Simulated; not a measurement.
**V_Mg-F_O (−2) in a 54-atom cell of MgO (Fm-3m)**

Aim: the structure, spin and electronic states of V_Mg-F_O in MgO (Fm-3m) with charge −2. The model is a cell of 54 host atoms with 1 site emptied and F put on another atom's site.

Program: an electronic-structure code. Level of theory: plane-wave PAW DFT, r2SCAN; relaxation and single points of a defect supercell at fixed charge in a uniform background. Results are calculated unless marked as measured.

## Step 1: The structure

The cell holds 53 atoms: 26 Mg, 26 O and 1 F. Its edges and angles: a = 8.925 Å, b = 8.925 Å, c = 8.925 Å, α = 60.0°, β = 60.0°, γ = 60.0°. It derives from MgO (space group Fm-3m). Nearest the centre at fractional (0.583, 0.583, 0.417): F28 at 1.05 Å, Mg33 at 2.35 Å, Mg45 at 2.35 Å, O32 at 2.35 Å, Mg35 at 2.35 Å, Mg47 at 2.35 Å, O44 at 2.35 Å, O34 at 2.35 Å. The cell carries charge −2.

Structure file:

```xyz
53
Lattice="0.0000 6.3112 6.3112 6.3112 0.0000 6.3112 6.3112 6.3112 0.0000" Properties=species:S:1:pos:R:3 pbc="T T T"
Mg    0.0000    0.0000    0.0000
O     2.1037    2.1037    2.1037
Mg    2.1037    2.1037    0.0000
O     4.2075    4.2075    2.1037
Mg    4.2075    4.2075    0.0000
O     6.3112    6.3112    2.1037
Mg    2.1037    0.0000    2.1037
O     4.2075    2.1037    4.2075
Mg    4.2075    2.1037    2.1037
O     6.3112    4.2075    4.2075
Mg    6.3112    4.2075    2.1037
O     8.4150    6.3112    4.2075
Mg    4.2075    0.0000    4.2075
O     6.3112    2.1037    6.3112
Mg    6.3112    2.1037    4.2075
O     8.4150    4.2075    6.3112
Mg    8.4150    4.2075    4.2075
O    10.5187    6.3112    6.3112
Mg    0.0000    2.1037    2.1037
O     2.1037    4.2075    4.2075
Mg    2.1037    4.2075    2.1037
O     4.2075    6.3112    4.2075
Mg    4.2075    6.3112    2.1037
O     6.3112    8.4150    4.2075
Mg    2.1037    2.1037    4.2075
O     4.2075    4.2075    6.3112
Mg    4.2075    4.2075    4.2075
F     6.3112    6.3112    6.3112
Mg    6.3112    6.3112    4.2075
O     8.4150    8.4150    6.3112
Mg    4.2075    2.1037    6.3112
O     6.3112    4.2075    8.4150
Mg    6.3112    4.2075    6.3112
O     8.4150    6.3112    8.4150
Mg    8.4150    6.3112    6.3112
O    10.5187    8.4150    8.4150
Mg    0.0000    4.2075    4.2075
O     2.1037    6.3112    6.3112
Mg    2.1037    6.3112    4.2075
O     4.2075    8.4150    6.3112
Mg    4.2075    8.4150    4.2075
O     6.3112   10.5187    6.3112
Mg    2.1037    4.2075    6.3112
O     4.2075    6.3112    8.4150
Mg    4.2075    6.3112    6.3112
O     6.3112    8.4150    8.4150
Mg    6.3112    8.4150    6.3112
O     8.4150   10.5187    8.4150
Mg    4.2075    4.2075    8.4150
O     6.3112    6.3112   10.5187
O     8.4150    8.4150   10.5187
Mg    8.4150    8.4150    8.4150
O    10.5187   10.5187   10.5187
```

Screening for the image-charge correction: ε∞ = 3.24, ε0 = 10.37, from a response run on this crystal (DFPT, PBEsol) at that run's own cell.

The cell's shortest repeat is 8.9 Å.

The run is spin-polarised, with the moment locked to 1 μB.

## Step 2: Relaxing the atoms, r2SCAN

Random displacements of about 0.05 Å break the site symmetry at the start, so that the relaxation can reach a distorted minimum if there is one. Forces are taken at one point at (¼, ¼, ¼). The cell holds 2 electrons more than the neutral one, with a uniform background that keeps it neutral on the whole. The electron count is odd, so at least one spin is unpaired; this run locks the moment at 1 μB.

File qm2_M1.relax/input.yaml:

```yaml
crystal:
  lattice:
    - [0.0, 2.10374764, 2.10374764]
    - [2.10374764, 0.0, 2.10374764]
    - [2.10374764, 2.10374764, 0.0]
  atoms:
    - { symbol: Mg, position: [0.0, 0.0, 0.0] }
    - { symbol: O, position: [0.5, 0.5, 0.5] }
  supercell: [3, 3, 3]
  defects: [{ vacancy: 50 }, { substitution: { at: 27, symbol: F } }]
total_charge: -2
basis:
  ecutwfc: 500
  xc_grid: 2
hamiltonian:
  xc: r2scan
  pseudopotentials: { kind: paw, paw: { folder: soft_1 } }
kpoints:
  mp_grid: { grid: [1, 1, 1], shift: [0.25, 0.25, 0.25] }
magnetization:
  spin_polarized: true
  initial_magnetization: 1
  spin_locking: { lock_magnetization: hard }
scf:
  occupations: { method: fixed }
  max_iter: 100
output:
  forces: true
  charged_corrections:
    epsilon: 3.24
    static_epsilon: 10.37
    defect_position: [0.583333, 0.583333, 0.416667]
relax:
  f_tol: 0.02
  max_steps: 80
  random_displacement: { amplitude: 0.05, seed: 8873 }
checkpoint:
  write: "../qm2_M1.relax.run"
  compress: false
  write_wavefunctions: true
  write_every: 100000
```

Started as:

```console
> dft run input.yaml --threads 8 --pin off --max-ram 15073MiB --backend cpu --events-out ev --progress --plain --runs-dir out
```

Numbers of over 12 decimals in the logs are rounded to 6 here.

The program printed:

```text
[... repeated set-up lines and file paths are left out, and long positions are rounded to six places ...]
Warning: This run holds its total moment fixed (magnetization.spin_locking.lock_magnetization: hard) and mixes its density by anderson or broyden (scf.mixing.algorithm, typed or taken by auto). [...]
Engine: dft, aarch64-unknown-linux-gnu
Pseudopotentials: kind: paw
Pseudopotential: Mg, paw, valence charge 10, recommended cutoff 500 eV (meta_gga), soft_1/Mg.paw
Pseudopotential: O, paw, valence charge 6, recommended cutoff 500 eV (meta_gga), soft_1/O.paw
Pseudopotential: F, paw, valence charge 7, recommended cutoff 500 eV (meta_gga), soft_1/F.paw
Functional definition: r2SCAN
  parameter k0 = 0.174
  parameter k1 = 0.065
  parameter a1 = 4.9479
  exchange = r2scan_x(k0 = k0, k1 = k1, a1 = a1)
  correlation = r2scan_c
Crystal: 53 atoms, lattice volume = 502.776 Å³
Basis set: ecut = 500 eV, 12675 PW (Γ), exchange–correlation on 144×144×144 points (8 copies of the dense FFT grid, shifted against one another)
Bands: 266, of which v1, the nominal top of the filled ones, is band 213 counted from 1 (212 counted from 0)
Symmetry: 1 space group operations
k-points: 1
Non-local potential: Mg, projectors of the file, l = 0: 3, l = 1: 2, l = 2: 1
Non-local potential: O, projectors of the file, l = 0: 2, l = 1: 2, l = 2: 1
Non-local potential: F, projectors of the file, l = 0: 2, l = 1: 2, l = 2: 1
PAW form: soft (Blöchl's): semilocal exchange-correlation on the pseudo side does not see the compensation charge
PAW frozen core: Mg, regenerated for the run's functional (the file was generated under x = pbe(κ = 0.804, μ = 0.219515), c = pbe(β = 0.066725))
PAW frozen core: O, regenerated for the run's functional (the file was generated under x = pbe(κ = 0.804, μ = 0.219515), c = pbe(β = 0.066725))
PAW frozen core: F, regenerated for the run's functional (the file was generated under x = pbe(κ = 0.804, μ = 0.219515), c = pbe(β = 0.066725))
PAW one-centre angular grid: Mg, 302 points (default); XC on 224 Gauss nodes
PAW one-centre angular grid: O, 302 points (default); XC on 160 Gauss nodes
PAW one-centre angular grid: F, 302 points (default); XC on 160 Gauss nodes
Initial density: superposition of atomic densities (chi_scale 0.1, normalization cell, long waves kept (reshape's long-wave potential 0.48 eV rms))
Starting moments: Σ|m| = 1 μB on 53 of 53 sites
Initial wavefunctions: pseudopotential atomic-orbital guess
Functional: x = r2scan, c = r2scan; τ floored in thin density (d = 2e-4 eV/Å³)
SCF iter   1: F=—  HF=-65736.974847 eV  |F-HF|=—  |Δ(HF+E_count)|=         —  Δρ=5.20e-2 (↑4.92e-2 ↓5.20e-2)  dr2=4.59e1  dr2_τ=6.38e-1  dr2_m=2.26e-2  M=1.000 μB ∫|m|=1.001 μB  β_m=1.20  ethr=3.10e-3  ⟨swp⟩=5.0  Hψ=1570  notcnv=0  defer=98
preconditioner: auto → Resta (q_TF=auto, 2.653 Å⁻¹)  ε∞=3.1  [insulator: Δε(μ)=1.597 eV  Ē_g=17.028 eV  n_scr=168 (ndim 8)  ℏωp=24.4 eV  f_vac=0.002  ε∞_Penn≈3.1]
spin=Collinear: Resta preconditioning applied to the charge; magnetization (m = ρ↑ − ρ↓) channel mixes plain (no charge-response kernel on spin).
SCF iter   2: F=—  HF=-65736.627670 eV  |F-HF|=—  |Δ(HF+E_count)|=   3.47e-1  Δρ=2.59e-2 (↑2.59e-2 ↓2.53e-2)  dr2=1.17e1  dr2_τ=1.36e-1  dr2_m=1.64e-3  M=1.000 μB ∫|m|=1.039 μB  β_m=1.20  ethr=3.10e-3  ⟨swp⟩=2.0  Hψ=800  notcnv=0  defer=95  κ⁻¹=1.0e0(r=1)
SCF iter   3: F=—  HF=-65737.633687 eV  |F-HF|=—  |Δ(HF+E_count)|=    1.01e0  Δρ=1.60e-2 (↑1.57e-2 ↓1.60e-2)  dr2=4.40e0  dr2_τ=4.64e-2  dr2_m=8.21e-4  M=1.000 μB ∫|m|=1.042 μB  β_m=1.20  ethr=2.75e-3  ⟨swp⟩=3.0  Hψ=743  notcnv=0  defer=99  κ⁻¹=4.9e-2(r=2)
SCF iter   4: F=—  HF=-65739.064768 eV  |F-HF|=—  |Δ(HF+E_count)|=    1.43e0  Δρ=5.78e-3 (↑5.66e-3 ↓5.78e-3)  dr2=3.58e-1  dr2_τ=8.00e-3  dr2_m=1.21e-3  M=1.000 μB ∫|m|=1.041 μB  β_m=1.20  ethr=1.04e-3  ⟨swp⟩=3.5  Hψ=961  notcnv=0  defer=103  κ⁻¹=6.8e-3(r=3)
SCF iter   5: F=—  HF=-65739.116193 eV  |F-HF|=—  |Δ(HF+E_count)|=   5.14e-2  Δρ=2.76e-3 (↑2.76e-3 ↓2.63e-3)  dr2=9.05e-2  dr2_τ=1.49e-3  dr2_m=2.18e-4  M=1.000 μB ∫|m|=1.038 μB  β_m=1.20  ethr=8.41e-5  ⟨swp⟩=2.5  Hψ=728  notcnv=0  defer=103  κ⁻¹=1.4e-3(r=4)
SCF iter   6: F=—  HF=-65739.139425 eV  |F-HF|=—  |Δ(HF+E_count)|=   2.32e-2  Δρ=1.15e-3 (↑1.06e-3 ↓1.15e-3)  dr2=1.43e-2  dr2_τ=3.73e-4  dr2_m=2.25e-4  M=1.000 μB ∫|m|=1.035 μB  β_m=1.20  ethr=2.13e-5  ⟨swp⟩=3.0  Hψ=936  notcnv=0  defer=103  κ⁻¹=2.5e-4(r=5)
SCF iter   7: F=—  HF=-65739.142839 eV  |F-HF|=—  |Δ(HF+E_count)|=   3.41e-3  Δρ=4.84e-4 (↑4.84e-4 ↓4.82e-4)  dr2=2.10e-3  dr2_τ=7.42e-5  dr2_m=4.87e-5  M=1.000 μB ∫|m|=1.034 μB  β_m=1.20  ethr=3.37e-6  ⟨swp⟩=3.0  Hψ=745  notcnv=0  defer=103  κ⁻¹=1.0e-4(r=6)
SCF iter   8: F=—  HF=-65739.145675 eV  |F-HF|=—  |Δ(HF+E_count)|=   2.84e-3  Δρ=2.42e-4 (↑2.40e-4 ↓2.42e-4)  dr2=5.20e-4  dr2_τ=1.66e-5  dr2_m=2.00e-6  M=1.000 μB ∫|m|=1.034 μB  β_m=1.20  ethr=4.95e-7  ⟨swp⟩=3.0  Hψ=710  notcnv=0  defer=103  κ⁻¹=7.5e-6(r=7)
SCF iter   9: F=—  HF=-65739.146130 eV  |F-HF|=—  |Δ(HF+E_count)|=   4.55e-4  Δρ=8.30e-5 (↑8.30e-5 ↓8.27e-5)  dr2=7.65e-5  dr2_τ=2.10e-6  dr2_m=1.20e-6  M=1.000 μB ∫|m|=1.034 μB  β_m=1.20  ethr=1.22e-7  ⟨swp⟩=2.0  Hψ=870  notcnv=0  defer=103  κ⁻¹=2.8e-6(r=8)
SCF iter  10: F=—  HF=-65739.146195 eV  |F-HF|=—  |Δ(HF+E_count)|=   6.49e-5  Δρ=3.33e-5 (↑3.17e-5 ↓3.33e-5)  dr2=1.62e-5  dr2_τ=3.35e-7  dr2_m=4.58e-8  M=1.000 μB ∫|m|=1.034 μB  β_m=1.20  ethr=1.80e-8  ⟨swp⟩=2.0  Hψ=867  notcnv=0  defer=103  κ⁻¹=1.0e-6(r=8)
SCF iter  11: F=-65739.146202 eV  HF=-65739.146202 eV  |F-HF|=1.25e-7  |Δ(HF+E_count)|=   6.49e-6  Δρ=1.76e-5 (↑1.76e-5 ↓1.68e-5)  dr2=2.91e-6  dr2_τ=7.01e-8  dr2_m=1.65e-8  M=1.000 μB ∫|m|=1.034 μB  ethr=2.35e-9  ⟨swp⟩=4.0  Hψ=1449  notcnv=0
SCF 1 converged in 11 iterations: F = -65739.146202 eV  dr2 = 2.91e-6
  greatest PAW one-centre occupation: 1.000 electrons in one spin orbital (limit 2), on the Mg atom at site 40 (counted from 0), in its partial waves of l = 0
relax step   1: F+E_penalty+E_count = -65739.14620181 eV  Δ(F+E_penalty+E_count) = +0.000e0 eV  max|allowed force component| = 2.273e0 eV/Å  Δτ_max = 0.0000 Å  (11 SCF iters, dr2 threshold 1.00e-5 eV, accepted)
[... the SCF cycles and remarks between the steps are left out from here to the last step ...]
relax step   2: F+E_penalty+E_count = -65741.07837373 eV  Δ(F+E_penalty+E_count) = -1.932e0 eV  max|allowed force component| = 1.013e0 eV/Å  Δτ_max = 0.1408 Å  (7 SCF iters, dr2 threshold 1.00e-4 eV, accepted)
relax step   3: F+E_penalty+E_count = -65741.63812720 eV  Δ(F+E_penalty+E_count) = -5.598e-1 eV  max|allowed force component| = 8.790e-2 eV/Å  Δτ_max = 0.0939 Å  (8 SCF iters, dr2 threshold 6.42e-5 eV, accepted)
relax step   4: F+E_penalty+E_count = -65741.64122087 eV  Δ(F+E_penalty+E_count) = -3.094e-3 eV  max|allowed force component| = 3.418e-2 eV/Å  Δτ_max = 0.0121 Å  (8 SCF iters, dr2 threshold 4.83e-7 eV, accepted)
SCF iter   1: F=—  HF=-65741.640860 eV  |F-HF|=—  |Δ(HF+E_count)|=         —  Δρ=1.23e-4 (↑1.15e-4 ↓1.23e-4)  dr2=1.62e-4  dr2_τ=1.90e-4  dr2_m=4.70e-7  M=1.000 μB ∫|m|=1.024 μB  β_m=1.20  ethr=4.11e-7  ⟨swp⟩=4.5  Hψ=1020  notcnv=0  defer=103
SCF iter   2: F=—  HF=-65741.640940 eV  |F-HF|=—  |Δ(HF+E_count)|=   8.04e-5  Δρ=8.40e-5 (↑8.40e-5 ↓8.31e-5)  dr2=7.78e-5  dr2_τ=1.58e-6  dr2_m=2.18e-8  M=1.000 μB ∫|m|=1.024 μB  β_m=1.20  ethr=3.81e-8  ⟨swp⟩=2.0  Hψ=967  notcnv=0  defer=103  κ⁻¹=1.0e0(r=1)
SCF iter   3: F=—  HF=-65741.641526 eV  |F-HF|=—  |Δ(HF+E_count)|=   5.86e-4  Δρ=3.93e-5 (↑3.79e-5 ↓3.93e-5)  dr2=1.66e-5  dr2_τ=3.38e-7  dr2_m=2.99e-8  M=1.000 μB ∫|m|=1.024 μB  β_m=1.20  ethr=1.83e-8  ⟨swp⟩=2.0  Hψ=841  notcnv=0  defer=90  κ⁻¹=1.1e-1(r=2)
SCF iter   4: F=—  HF=-65741.641533 eV  |F-HF|=—  |Δ(HF+E_count)|=   7.24e-6  Δρ=8.81e-6 (↑8.32e-6 ↓8.81e-6)  dr2=7.53e-7  dr2_τ=9.47e-9  dr2_m=6.42e-9  M=1.000 μB ∫|m|=1.024 μB  β_m=1.20  ethr=3.91e-9  ⟨swp⟩=2.0  Hψ=865  notcnv=0  defer=90  κ⁻¹=2.1e-3(r=3)
SCF iter   5: F=—  HF=-65741.641534 eV  |F-HF|=—  |Δ(HF+E_count)|=   3.68e-7  Δρ=5.04e-6 (↑5.04e-6 ↓4.25e-6)  dr2=2.13e-7  dr2_τ=2.35e-9  dr2_m=4.62e-9  M=1.000 μB ∫|m|=1.024 μB  β_m=1.20  ethr=1.77e-10  ⟨swp⟩=2.0  Hψ=786  notcnv=0  defer=90  κ⁻¹=7.4e-4(r=4)
SCF iter   6: F=-65741.641534 eV  HF=-65741.641534 eV  |F-HF|=1.64e-8  |Δ(HF+E_count)|=   1.15e-7  Δρ=2.40e-6 (↑2.09e-6 ↓2.40e-6)  dr2=5.46e-8  dr2_τ=7.86e-10  dr2_m=4.10e-10  M=1.000 μB ∫|m|=1.024 μB  ethr=2.35e-11  ⟨swp⟩=3.0  Hψ=1377  notcnv=0
SCF 5 converged in 6 iterations: F = -65741.641534 eV  dr2 = 5.46e-8
relax step   5: F+E_penalty+E_count = -65741.64153375 eV  Δ(F+E_penalty+E_count) = -3.129e-4 eV  max|allowed force component| = 2.543e-3 eV/Å  Δτ_max = 0.0032 Å  (6 SCF iters, accepted)
NSCF: frozen V_eff on 1 k-points
the band table was solved once a step of the walk had ended and its energy, with any forces and stress, was formed, with the checks that follow a solve (2267 applications of the Hamiltonian). They found nothing against the state; [...]
iter 1 solved again at ethr=1.29e-11 eV; its pass at ethr=3.10e-3 eV (dr2=5.46e-8 eV) is discarded
SCF iter   1: F=—  HF=-65741.641534 eV  |F-HF|=—  |Δ(HF+E_count)|=         —  Δρ=2.40e-6 (↑2.09e-6 ↓2.40e-6)  dr2=5.47e-8  dr2_τ=7.85e-10  dr2_m=4.10e-10  M=1.000 μB ∫|m|=1.024 μB  β_m=1.20  ethr=1.29e-11  ⟨swp⟩=1.0  Hψ=1476  notcnv=0
SCF iter   2: F=-65741.641534 eV  HF=-65741.641534 eV  |F-HF|=1.17e-8  |Δ(HF+E_count)|=   1.04e-8  Δρ=1.64e-6 (↑1.64e-6 ↓1.57e-6)  dr2=2.89e-8  dr2_τ=4.09e-10  dr2_m=2.05e-11  M=1.000 μB ∫|m|=1.024 μB  ethr=1.29e-11  ⟨swp⟩=3.0  Hψ=1181  notcnv=0
SCF 6 converged in 2 iterations: F = -65741.641534 eV  dr2 = 2.89e-8
NSCF: frozen V_eff on 1 k-points
the band table was solved once a step of the walk had ended and its energy, with any forces and stress, was formed, with the checks that follow a solve (1602 applications of the Hamiltonian). They found nothing against the state; [...]
SCF converged after 2 iterations
Stability not checked: this state was not tested for a lower state beside it, because the mixer in use, unlike msr1, does not test its closes by its own steps (another_mixer; see scf.mixing.algorithm and scf.lower_state_search)
Magnetization: 1.0000 μB (213.0000 up, 212.0000 down)
Absolute magnetization: 1.0246 μB (∫|ρ↑−ρ↓|, with the PAW one-centre terms)
Spin contamination: 0.0002 ħ² per cell (⟨S²⟩ above its minimum at these occupations)
Per-site moments (μB) at R_I (Å): [(0.00317809, 0.818180), (0.00923084, 0.864774), (0.00625335, 0.864875), [... 50 left out ...]
Free energy (F): -65741.641534 eV
Harris-Foulkes:  -65741.641534 eV  (|F-HF|=1.17e-8)
Internal energy: -65741.641534 eV  (E = F + TS)
E sigma→0 (E₀):  -65741.641534 eV
Fermi energy:    13.290464 (↑ 13.290464, ↓ 7.521951) eV
--- Per-component energies (eV) ---
  E_band       = -8293.603352
  E_kinetic    = 6590.381013
  E_local      = -45695.154070  (includes V_loc(G=0)·N_el)
  E_nonlocal   = 6506.137987
  E_hartree    = 15325.646538
  E_xc         = -2662.299647
  E_vxc        = -3837.796404  (∫ρ·V_xc dr)
  E_paw        = -12406.823838  (= ΣΔE_a)
  E_vpaw       = -2754.745135  (= ΣTr[D̂ρ^β])
  E_aug_tail   = 0.007285  (compensation charges beyond the density's cutoff)
  E_vtau       = 246.274197  (kinetic-family band-sum trace: ∫τ·v_τ [+ j·A + Jᵃ·Aᵃ] dr)
  E_ewald      = -33397.993530
  E_core_change = -1.543271  (= ΣΔE_core)
  E_smearing   = -0.000000  (= −TS)
  E_closure    = 0.000000  (closes the sum)
  E_deformation_potential = -35.676491  (in the stress; not in F)
  Σ components = -65741.641534   (vs F -65741.641534, Δ=0.00e0)
--- Forces (eV/Å), atoms counted from 1 ---
  atom   1  Mg    -0.00015735    -0.00015046    -0.00095195
  atom   2  O     -0.00037214    -0.00011641    -0.00013301
  [... 25 atoms left out ...]
  atom  28  F     -0.00054797     0.00010029     0.00144072
  atom  29  Mg    -0.00026219    -0.00001608    -0.00229093
  [... 2 atoms left out ...]
  atom  32  O     -0.00086523    -0.00043341     0.00070637
  atom  33  Mg    -0.00049643     0.00068294    -0.00001695
  atom  34  O     -0.00113413     0.00132420     0.00147054
  atom  35  Mg    -0.00030244    -0.00036620    -0.00060244
  [... 8 atoms left out ...]
  atom  44  O      0.00038363    -0.00048814     0.00064580
  atom  45  Mg    -0.00010163    -0.00041512    -0.00000328
  atom  46  O      0.00060088    -0.00083049     0.00251555
  atom  47  Mg    -0.00070571     0.00002230    -0.00153982
  [... 6 atoms left out ...]
  max |Σ_I F_I| component: 1.88e-2 eV/Å
--- Charged-cell corrections in eV (Makov–Payne, q = -2.000 e, ε = 10.370) ---
  F (periodic)     = -65741.641534  (uncorrected; the corrections below are reported, never added to it)
  E_corr1          = +1.008752  (monopole, q²α_M/2εL)
  F Makov-Payne    = -65740.632782  (F + E_corr1; no measured alignment; for a localised charge, not one spread in a band: unchecked)
  no potential alignment in this run, which stands beside a crystal: run the host's input off dft write-host-input, and read the two finished runs by dft place-levels (neither reads a slab, a wire or a sheet, whose cell leaves a vacuum)
--- Band table (eV) ---
  k-point 0 ↑: bands = ["-67.9318", "-67.9146", "-67.9136", "-67.9125", [... 258 left out ...] "20.8617", "20.9350", "21.0130", "21.0367"]
  k-point 0 ↓: bands = ["-67.9261", "-67.9082", "-67.9073", "-67.9060", [... 258 left out ...] "20.9410", "21.0178", "21.0822", "21.1098"]
--- Relaxed structure (5 steps of the walk, 5 accepted, 0 SCFs on fresh bases) ---
  F+E_penalty+E_count = -65741.64153375 eV   max|allowed force component| = 2.543e-3 eV/Å
  atoms:
    - { symbol: Mg, position: [-6.690389621480267e-5, -0.000620, -0.000104] }
    - { symbol: O, position: [0.166882, 0.166346, 0.166088] }
    [... 25 atoms left out ...]
    - { symbol: F, position: [0.492699, 0.492171, 0.507136] }
    - { symbol: Mg, position: [0.328782, 0.328241, 0.670988] }
    [... 2 atoms left out ...]
    - { symbol: O, position: [0.489074, 0.841916, 0.157295] }
    - { symbol: Mg, position: [0.331881, 0.675620, 0.323632] }
    - { symbol: O, position: [0.489119, 0.842112, 0.510783] }
    - { symbol: Mg, position: [0.332004, 0.675678, 0.667846] }
    [... 8 atoms left out ...]
    - { symbol: O, position: [0.842452, 0.488540, 0.157289] }
    - { symbol: Mg, position: [0.676161, 0.331340, 0.323638] }
    - { symbol: O, position: [0.842626, 0.488589, 0.510793] }
    - { symbol: Mg, position: [0.676226, 0.331466, 0.667844] }
    [... 6 atoms left out ...]
```

Wall time 83 s (8 threads of Arm Neoverse V1, shared host); peak memory 2.5 GiB.

Relaxation path:

| step | energy less that of the first step (eV) | largest force component (eV/Å) |
| --- | --- | --- |
| 1 | 0.0000 | 2.2733 |
| 2 | -1.9322 | 1.0135 |
| 3 | -2.4919 | 0.0879 |
| 4 | -2.4950 | 0.0342 |
| 5 | -2.4953 | 0.0025 |

The atoms that moved most (Å, from the sites as typed, ahead of the random displacement, the mean shift of all atoms taken out):

| atom | dx | dy | dz | length |
| --- | --- | --- | --- | --- |
| O34 | 0.128 | 0.001 | -0.012 | 0.129 |
| O46 | 0.001 | 0.128 | -0.012 | 0.128 |
| O32 | 0.000 | -0.127 | -0.013 | 0.128 |
| O44 | -0.127 | 0.000 | -0.013 | 0.128 |
| O50 | 0.001 | 0.000 | 0.117 | 0.117 |
| Mg15 | 0.000 | -0.067 | -0.067 | 0.095 |
| Mg39 | -0.067 | 0.000 | -0.067 | 0.095 |
| F28 | 0.000 | 0.000 | -0.094 | 0.094 |

The largest force component ends at 0.0025 eV/Å, within the tolerance of 0.02 eV/Å. The energy fell by 2.50 eV, counted from the randomly displaced start.

Neighbours of the ideal centre at the end:

| atom | distance (Å) |
| --- | --- |
| F28 | 1.147 |
| Mg35 | 2.389 |
| Mg47 | 2.392 |
| Mg33 | 2.395 |
| Mg45 | 2.398 |
| O34 | 2.457 |
| O46 | 2.460 |
| O32 | 2.461 |
| O44 | 2.464 |

[end of part 1 of 2]

[Logs are printed without paths, hosts, clocks, repeated set-up lines and the standing remarks that a program may print on its own settings, such as how far it seeks lower states.]

[Hosts, paths, dates, database ids (printed as entryN), source tags and the programs' standing remarks are cut or masked in the printed files.]

[A defect's name tells the site on which it was built; relaxed atoms can leave that site.]

[For some hosts the program warned that the k-mesh of the response run may be too coarse for force constants and the static dielectric constant; such warnings are not shown here.]
